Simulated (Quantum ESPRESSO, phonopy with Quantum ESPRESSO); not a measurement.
# Phonon transport in SiC (F-43m) with pw.x and phono3py, part 5 of 5

Wanted: κ(T) of SiC with its sensitivity to mesh, solver and scattering.

Experimental results on record:
- thermal conductivity 360 W/m/K near room temperature (given in “Combining the AFLOW GIBBS and Elastic Libraries to efficiently and robustly screen thermo-mechanical properties of solids”, 2017, arXiv:1611.05714)

Quantum ESPRESSO 7.5; DFT PBE, scalar-relativistic, plane waves, GBRV ultrasoft pseudopotentials.

So far, mean eps_inf: step 5 (Born charges and dielectric tensor) 6.99.

## Step 6: Forces on a displaced cell

One atom (for the harmonic constants) or a pair of atoms (for the cubic ones) is moved by a few hundredths of an ångström; the forces on all atoms give a column of force constants. The threshold is tight because the forces are small.

System of this step: SiC. The cell holds 54 atoms: 27 Si and 27 C. Cell: a = 9.287 Å, b = 9.287 Å, c = 9.287 Å, α = 60.0°, β = 60.0°, γ = 60.0°. It derives from SiC, repeated 3×3×3.

disp-00001.in

```
 &control
    calculation='scf',
    prefix='x',
    outdir='./tmp',
    pseudo_dir='./pseudo',
    tprnfor=.true.,
    disk_io='none',
 /
 &system
    ibrav=0,
    nat=54,
    ntyp=2,
    ecutwfc=45.0,
    ecutrho=270.0,
    occupations='fixed',
    nbnd=110,
 /
 &electrons
    conv_thr=1.0d-11,
    mixing_beta=0.7,
    electron_maxstep=100,
 /
ATOMIC_SPECIES
 Si     28.0850  Si.upf
 C      12.0110  C.upf
CELL_PARAMETERS angstrom
     0.000000000    6.567000000    6.567000000
     6.567000000    0.000000000    6.567000000
     6.567000000    6.567000000    0.000000000
ATOMIC_POSITIONS crystal
 Si     0.002153515   0.000000000   0.000000000
 Si     0.333333333   0.000000000   0.000000000
 Si     0.666666667   0.000000000   0.000000000
 Si     0.000000000   0.333333333   0.000000000
 Si     0.333333333   0.333333333   0.000000000
 Si     0.666666667   0.333333333   0.000000000
 Si     0.000000000   0.666666667   0.000000000
 Si     0.333333333   0.666666667   0.000000000
 Si     0.666666667   0.666666667   0.000000000
 Si     0.000000000   0.000000000   0.333333333
 Si     0.333333333   0.000000000   0.333333333
 Si     0.666666667   0.000000000   0.333333333
 Si     0.000000000   0.333333333   0.333333333
 Si     0.333333333   0.333333333   0.333333333
 Si     0.666666667   0.333333333   0.333333333
 Si     0.000000000   0.666666667   0.333333333
 Si     0.333333333   0.666666667   0.333333333
 Si     0.666666667   0.666666667   0.333333333
 Si     0.000000000   0.000000000   0.666666667
 Si     0.333333333   0.000000000   0.666666667
 Si     0.666666667   0.000000000   0.666666667
 Si     0.000000000   0.333333333   0.666666667
 Si     0.333333333   0.333333333   0.666666667
 Si     0.666666667   0.333333333   0.666666667
 Si     0.000000000   0.666666667   0.666666667
 Si     0.333333333   0.666666667   0.666666667
 Si     0.666666667   0.666666667   0.666666667
 C      0.083333333   0.083333333   0.083333333
 C      0.416666667   0.083333333   0.083333333
 C      0.750000000   0.083333333   0.083333333
 C      0.083333333   0.416666667   0.083333333
 C      0.416666667   0.416666667   0.083333333
 C      0.750000000   0.416666667   0.083333333
 C      0.083333333   0.750000000   0.083333333
 C      0.416666667   0.750000000   0.083333333
 C      0.750000000   0.750000000   0.083333333
 C      0.083333333   0.083333333   0.416666667
 C      0.416666667   0.083333333   0.416666667
 C      0.750000000   0.083333333   0.416666667
 C      0.083333333   0.416666667   0.416666667
 C      0.416666667   0.416666667   0.416666667
 C      0.750000000   0.416666667   0.416666667
 C      0.083333333   0.750000000   0.416666667
 C      0.416666667   0.750000000   0.416666667
 C      0.750000000   0.750000000   0.416666667
 C      0.083333333   0.083333333   0.750000000
 C      0.416666667   0.083333333   0.750000000
 C      0.750000000   0.083333333   0.750000000
 C      0.083333333   0.416666667   0.750000000
 C      0.416666667   0.416666667   0.750000000
 C      0.750000000   0.416666667   0.750000000
 C      0.083333333   0.750000000   0.750000000
 C      0.416666667   0.750000000   0.750000000
 C      0.750000000   0.750000000   0.750000000
K_POINTS automatic
 3 3 3 0 0 0
```

The run is started by

```sh
OMP_NUM_THREADS=1 mpirun -n 4 pw.x -nk 4 -in disp-00001.in > disp-00001.out
```

What it wrote:

```text
[banner, memory and clock lines left out]
Program PWSCF v.7.5

     Message from routine setup:
     using ibrav=0 with symmetry is DISCOURAGED, use correct ibrav instead

     G-vector sticks info

     bravais-lattice index     =            0
     lattice parameter (alat)  =      17.5502  a.u.
     unit-cell volume          =    3822.3253 (a.u.)^3
     number of atoms/cell      =           54
     number of atomic types    =            2
     number of electrons       =       216.00
     number of Kohn-Sham states=          110
     kinetic-energy cutoff     =      45.0000  Ry
     charge density cutoff     =     270.0000  Ry
     scf convergence threshold =      1.0E-11
     mixing beta               =       0.7000
     number of iterations used =            8  plain     mixing
     Exchange-correlation= SLA  PW   PBE  PBE
                           (   1   4   3   4   0   0   0)

     celldm(1)=  17.550152  celldm(2)=   0.000000  celldm(3)=   0.000000
     celldm(4)=   0.000000  celldm(5)=   0.000000  celldm(6)=   0.000000

     crystal axes: (cart. coord. in units of alat)
               a(1) = (   0.000000   0.707107   0.707107 )
               a(2) = (   0.707107   0.000000   0.707107 )
               a(3) = (   0.707107   0.707107   0.000000 )

     reciprocal axes: (cart. coord. in units 2 pi/alat)
               b(1) = ( -0.707107  0.707107  0.707107 )
               b(2) = (  0.707107 -0.707107  0.707107 )
               b(3) = (  0.707107  0.707107 -0.707107 )

     PseudoPot. # 1 for Si read from file:
     ./pseudo/Si.upf
     Pseudo is Ultrasoft + core correction, Zval =  4.0
     Using radial grid of  899 points,  6 beta functions with:
                l(1) =   0
                l(2) =   0
                l(3) =   1
                l(4) =   1
                l(5) =   2
                l(6) =   2
     Q(r) pseudized with  8 coefficients,  rinner =    0.900   0.900   0.900
                                                       0.900   0.900

     PseudoPot. # 2 for C  read from file:
     ./pseudo/C.upf
     Pseudo is Ultrasoft + core correction, Zval =  4.0
     Using radial grid of  721 points,  4 beta functions with:
                l(1) =   0
                l(2) =   0
                l(3) =   1
                l(4) =   1
     Q(r) pseudized with  8 coefficients,  rinner =    1.100   1.100   1.100

     atomic species   valence    mass     pseudopotential
     Si                4.00    28.08500     Si( 1.00)
     C                 4.00    12.01100     C ( 1.00)

      2 Sym. Ops. (no inversion) found

   Cartesian axes

     site n.     atom                  positions (alat units)
         1        Si     tau(   1) = (   0.0000000   0.0015228   0.0015228  )
         2        Si     tau(   2) = (   0.0000000   0.2357023   0.2357023  )
         3        Si     tau(   3) = (   0.0000000   0.4714045   0.4714045  )
         4        Si     tau(   4) = (   0.2357023   0.0000000   0.2357023  )
         5        Si     tau(   5) = (   0.2357023   0.2357023   0.4714045  )
         6        Si     tau(   6) = (   0.2357023   0.4714045   0.7071068  )
[...]
25        Si     tau(  25) = (   0.9428090   0.4714045   0.4714045  )
        26        Si     tau(  26) = (   0.9428090   0.7071068   0.7071068  )
        27        Si     tau(  27) = (   0.9428090   0.9428090   0.9428090  )
        28        C      tau(  28) = (   0.1178511   0.1178511   0.1178511  )
        29        C      tau(  29) = (   0.1178511   0.3535534   0.3535534  )
        30        C      tau(  30) = (   0.1178511   0.5892557   0.5892557  )
        31        C      tau(  31) = (   0.3535534   0.1178511   0.3535534  )
        32        C      tau(  32) = (   0.3535534   0.3535534   0.5892557  )
        33        C      tau(  33) = (   0.3535534   0.5892557   0.8249579  )
[...]
52        C      tau(  52) = (   1.0606602   0.5892557   0.5892557  )
[...]
ethr =  3.13E-05,  avg # of iterations =  1.2

     total energy              =    -570.16611515 Ry
     estimated scf accuracy    <       0.01385824 Ry

     iteration #  6     ecut=    45.00 Ry     beta= 0.70
     Davidson diagonalization with overlap
     ethr =  6.42E-06,  avg # of iterations =  2.3

     total energy              =    -570.17043657 Ry
     estimated scf accuracy    <       0.00021720 Ry

[...]
total energy              =    -570.17051257 Ry
[...]
iteration # 13     ecut=    45.00 Ry     beta= 0.70
     Davidson diagonalization with overlap
     ethr =  5.48E-13,  avg # of iterations =  6.2

     total energy              =    -570.17051257 Ry
     estimated scf accuracy    <          1.3E-10 Ry

     iteration # 14     ecut=    45.00 Ry     beta= 0.70
     Davidson diagonalization with overlap
     ethr =  1.00E-13,  avg # of iterations =  2.3

     total energy              =    -570.17051257 Ry
     estimated scf accuracy    <          5.4E-11 Ry

     iteration # 15     ecut=    45.00 Ry     beta= 0.70
     Davidson diagonalization with overlap
     ethr =  1.00E-13,  avg # of iterations =  1.0

     End of self-consistent calculation

          k = 0.0000 0.0000 0.0000 ( 19579 PWs)   bands (ev):

    -6.0012  -3.9768  -3.9629  -3.9598  -3.9598  -3.9597  -3.9597  -3.9567
    -3.9439  -3.2691  -3.2587  -3.2579  -3.2579  -3.2571  -3.2466  -1.4554
    -1.4323  -1.4304  -1.4297  -1.4293  -1.4287  -1.4287  -1.4280  -1.4275
    -1.4269  -1.4250  -1.4018   2.2684   2.2761   2.2769   2.2805   2.2815
     2.2830   2.2830   2.2844   2.2853   2.2888   2.2897   2.2970   3.1488
     3.1513   3.1576   3.1578   3.1578   3.1578   3.1640   3.1665   3.7052
[...]
8.4673   9.2832   9.2866   9.2903  11.9114  11.9266

          k = 0.2357 0.2357-0.2357 ( 19497 PWs)   bands (ev):

[...]
8.7698   8.7754   9.1217   9.1274  11.8035  11.8104

          k = 0.4714 0.0000-0.0000 ( 19454 PWs)   bands (ev):

[...]
8.8482   8.8516   8.8517   8.8547  10.8106  13.1127

          k =-0.0000-0.4714 0.4714 ( 19479 PWs)   bands (ev):

[...]
8.4175   8.5120   8.5123   9.1736  11.2826  12.1673

          k =-0.2357 0.2357 0.2357 ( 19497 PWs)   bands (ev):

[...]
8.7696   8.7728   9.1215   9.1246  11.8082  11.8131

          k = 0.2357 0.2357 0.2357 ( 19497 PWs)   bands (ev):

[...]
8.7721   8.7755   9.1243   9.1279  11.8039  11.8106

          k =-0.0000 0.4714 0.0000 ( 19454 PWs)   bands (ev):

[...]
8.8444   8.8494   8.8535   8.8595  10.8107  13.0862

          k =-0.0000-0.4714-0.4714 ( 19479 PWs)   bands (ev):

[...]
8.4177   8.5088   8.5155   9.1735  11.2827  12.1674

          k =-0.4714-0.0000-0.4714 ( 19479 PWs)   bands (ev):

[...]
8.4200   8.5082   8.5136   9.1762  11.2830  12.1642

          k = 0.4714 0.0000-0.4714 ( 19479 PWs)   bands (ev):

[...]
6.4888   6.4939   6.8945   6.8976   7.0172   7.1008   7.1109   7.2010
     7.2033   7.3563   7.3596   7.3607   7.3696   7.7958   7.7970   7.8005
     7.8049   8.0029   8.0132   8.0859   8.2335   8.2437   8.3086   8.3176
     8.4156   8.5105   8.5163   9.1711  11.2823  12.1682

     highest occupied, lowest unoccupied level (ev):     9.2903   10.8106

!    total energy              =    -570.17051257 Ry
     estimated scf accuracy    <          9.3E-12 Ry

     The total energy is the sum of the following terms:
     one-electron contribution =     147.77609260 Ry
     hartree contribution      =      63.31208046 Ry
     xc contribution           =    -218.69876581 Ry
     ewald contribution        =    -562.55991982 Ry

     convergence has been achieved in  15 iterations

     Forces acting on atoms (cartesian axes, Ry/au):

     atom    1 type  1   force =    -0.00045273   -0.01362670   -0.01362670
     atom    2 type  1   force =    -0.00028227    0.00145722    0.00145722
     atom    3 type  1   force =     0.00028840    0.00142787    0.00142787
     atom    4 type  1   force =     0.00095572   -0.00096731    0.00076942
     atom    5 type  1   force =     0.00000206    0.00029090    0.00029220
     atom    6 type  1   force =    -0.00095947    0.00077047   -0.00097121
[...]
atom   52 type  2   force =    -0.00013216    0.00000642    0.00000642
     atom   53 type  2   force =     0.00013051    0.00000950    0.00000950
     atom   54 type  2   force =     0.00000067   -0.00003258   -0.00003258

     Total force =     0.022017     Total SCF correction =     0.000005
     Message from routine punch:
     Nothing written, as per user request (disk_io='none')
```

The job ended after 8.5 min (4 MPI ranks of Arm Neoverse V2, shared host; 34 min of CPU time).

Numbers from this step:

```
gap on the k-mesh : 1.520 eV
```

At this level the gap is 1.52 eV on the k-mesh of the self-consistent run, which can miss the band edges.

## Step 7: Harmonic phonons by phonopy

This step: DFT PBE, scalar-relativistic, plane waves, GBRV ultrasoft pseudopotentials (phonopy with Quantum ESPRESSO 4.10.0 / 7.5).

The job ended after 8.8 min (8 threads; 69 min of CPU time).

Numbers from this step:

| Item | Value |
| --- | --- |
| point group | -43m |
| highest frequency | 946.5 cm⁻¹ |
| Debye temperature from the second moment | 1157 K |
| lowest frequency on the path | 0 cm⁻¹ |
| zero-point energy | 0.2164 eV/cell |
| Γ frequencies | 0, 0, 0, 776.6, 776.6, 776.6 cm⁻¹ (negative: imaginary) |

Phonopy, LO-TO term from ph.x's tensors. Phonon branches along the path, in cm⁻¹:

```
    point  branch 1  branch 2  branch 3  branch 4  branch 5  branch 6
        Γ         0         0         0       777       777       946
  halfway       266       266       394       758       758       896
        X       365       365       613       747       747       828
  halfway       362       388       596       744       746       829
        U       349       436       556       740       741       835
jump to K       349       436       556       740       741       835
  halfway       215       308       419       756       771       873
        Γ         0         0         0       777       777       946
  halfway       188       188       399       763       763       897
        L       266       266       595       748       748       824
  halfway       319       386       554       744       746       831
        W       389       433       540       732       752       831
  halfway       377       393       582       740       750       829
        X       365       365       613       747       747       828
```

The phonon branches as a text plot (rows in cm⁻¹):

```
    927 |*****                     *********
    887 |     ****              ***         ***
    848 |         ***  *********               **    ***********
    808 |            **                          ****           *
    769 |*********          *********************        *****
    730 |         **************                 ****************
    690 |
    651 |
    611 |          *****                         ***          ***
    572 |               ***                     *   ***     **
    532 |         *        *                   *       *****
    493 |       **          ****             **
    454 |                 **                            **
    414 |     **        **  **  *           *          *  ***
    375 |          ******     **                      * *********
    335 |         *      ***     **                  ***
    296 |    *  **          **  *          *      ****
    256 |     **              ** ****          *****
    217 |  ***                  *        **  **
    177 |                        ****       *
    138 |  **                        *     *
     99 | *                        ***  ***
     59 | *                          *  *
     20 |*                            **
         Γ           X  U|K            Γ         L        W     X
```

The modes has structure finer than the step of the table below, so its rows give means over 50 cm⁻¹, whole bins alone (the curve runs from -10 to 983 cm⁻¹). Peaks (cm⁻¹: height): C 745.6: 0.0547, 833.0: 0.0285; Si 358.4: 0.0107, 539.5: 0.0121, 751.8: 0.0129, 839.2: 0.00227.

Phonopy on the run's constants, 21x21x21 mesh, Gaussian sigma 7.1 cm⁻¹. Table of modes by wavenumber; means over each step; values in 1/cm⁻¹/cell:

```
wavenumber (cm⁻¹)        C       Si
               50   3.7e-5   8.6e-5
              100   1.7e-4   4.0e-4
              150   3.8e-4   9.3e-4
              200   7.5e-4  0.00197
              250  0.00153  0.00452
              300  0.00226  0.00791
              350  0.00209  0.00996
              400  0.00115  0.00645
              450   6.9e-4  0.00359
              500   6.4e-4  0.00370
              550   5.3e-4  0.00865
              600   4.7e-5  0.00155
              650        0   2.0e-6
              700   2.4e-4   2.5e-5
              750   0.0310  0.00736
              800  0.00272   4.8e-4
              850   0.0131  0.00149
              900  0.00229   7.8e-4
              950   3.6e-4   1.5e-4
```

Harmonic. Thermo, by row:

```
T (K)  F_vib (meV/atom)  S (J/mol-atom/K)  C_V (J/mol-atom/K)
    0             108.2                 0                   0
   50             108.2             0.085               0.293
  100               108             0.817               2.353
  150             107.2              2.33               5.372
  200             105.5             4.305               8.486
  250             102.7             6.512               11.35
  300             98.74             8.802               13.77
  350             93.59             11.08               15.73
  400             87.27             13.29                17.3
  450             79.84              15.4               18.53
  500             71.33              17.4               19.52
  550             61.82              19.3               20.31
  600             51.35              21.1               20.94
  650             39.97             22.79               21.46
  700             27.74              24.4               21.89
  750              14.7             25.92               22.25
  800              0.89             27.37               22.55
  850            -13.66             28.74                22.8
  900            -28.89             30.05               23.02
  950            -44.79              31.3                23.2
 1000            -61.33              32.5               23.36
```

No LO-TO term. Modes at Γ, with each element's share of the kinetic energy:

```
mode  frequency (cm⁻¹)  symmetry  Si %  C %
   1               0.0        T2    70   30
   2               0.0        T2    70   30
   3               0.0        T2    70   30
   4             776.6        T2    30   70
   5             776.6        T2    30   70
   6             776.6        T2    30   70
```

Displacements in mode 4 (776.6 cm⁻¹), the largest set to 1:
```
Si1 -0.43  0.00  0.00
C2   1.00  0.00  0.00
```

No mode is imaginary beyond numerical noise along the path.

The time given is that of the 2 pw.x runs on displaced cells behind this step.

## Step 8: Summary of results

```json
{
  "κ at 300 K": "not obtained"
}
```

What this shows: The third-order batch did not finish on sound settings.

Computed beside measured:

| quantity | measured | PBE GBRV ultrasoft, Quantum ESPRESSO |
| --- | --- | --- |
| ε∞ (mean of the tensor) | 6.49 | 6.99 (+7.7 %) |
| Raman mode, TO at Gamma (degenerate … (cm⁻¹) | 796 | 776 (-2.5 %) |
| infrared mode, TO at Gamma (cm⁻¹) | 797.5 | 776 (-2.6 %) |

Measured values from arxiv:astro-ph/9903031 (1999), arxiv:cond-mat/0701342 (2007) and arxiv:0803.1210 (2008).

**Verdict.** The ε∞ is off by +7.7 %: fair agreement. The Raman mode is off by -2.5 %: good agreement. The infrared mode is off by -2.6 %: good agreement. The grades are ours: good and fair within 7 and 18 % for the ε∞, 3 and 7 % for the Raman mode and 3 and 7 % for the infrared mode. For Raman mode and infrared mode the calculation has a static lattice, without zero-point motion or thermal expansion (measured at up to 300 K).

[Logs are printed without paths, hosts, clocks, repeated set-up lines and the standing remarks that a program may print on its own settings, such as how far it seeks lower states.]

[Hosts, paths, dates, database ids (printed as entryN), source tags and the programs' standing remarks are cut or masked in the printed files.]

[A step with changed settings may run another functional than the one named; its input shows which.]

[Of the runs on displaced cells, only some may be shown.]
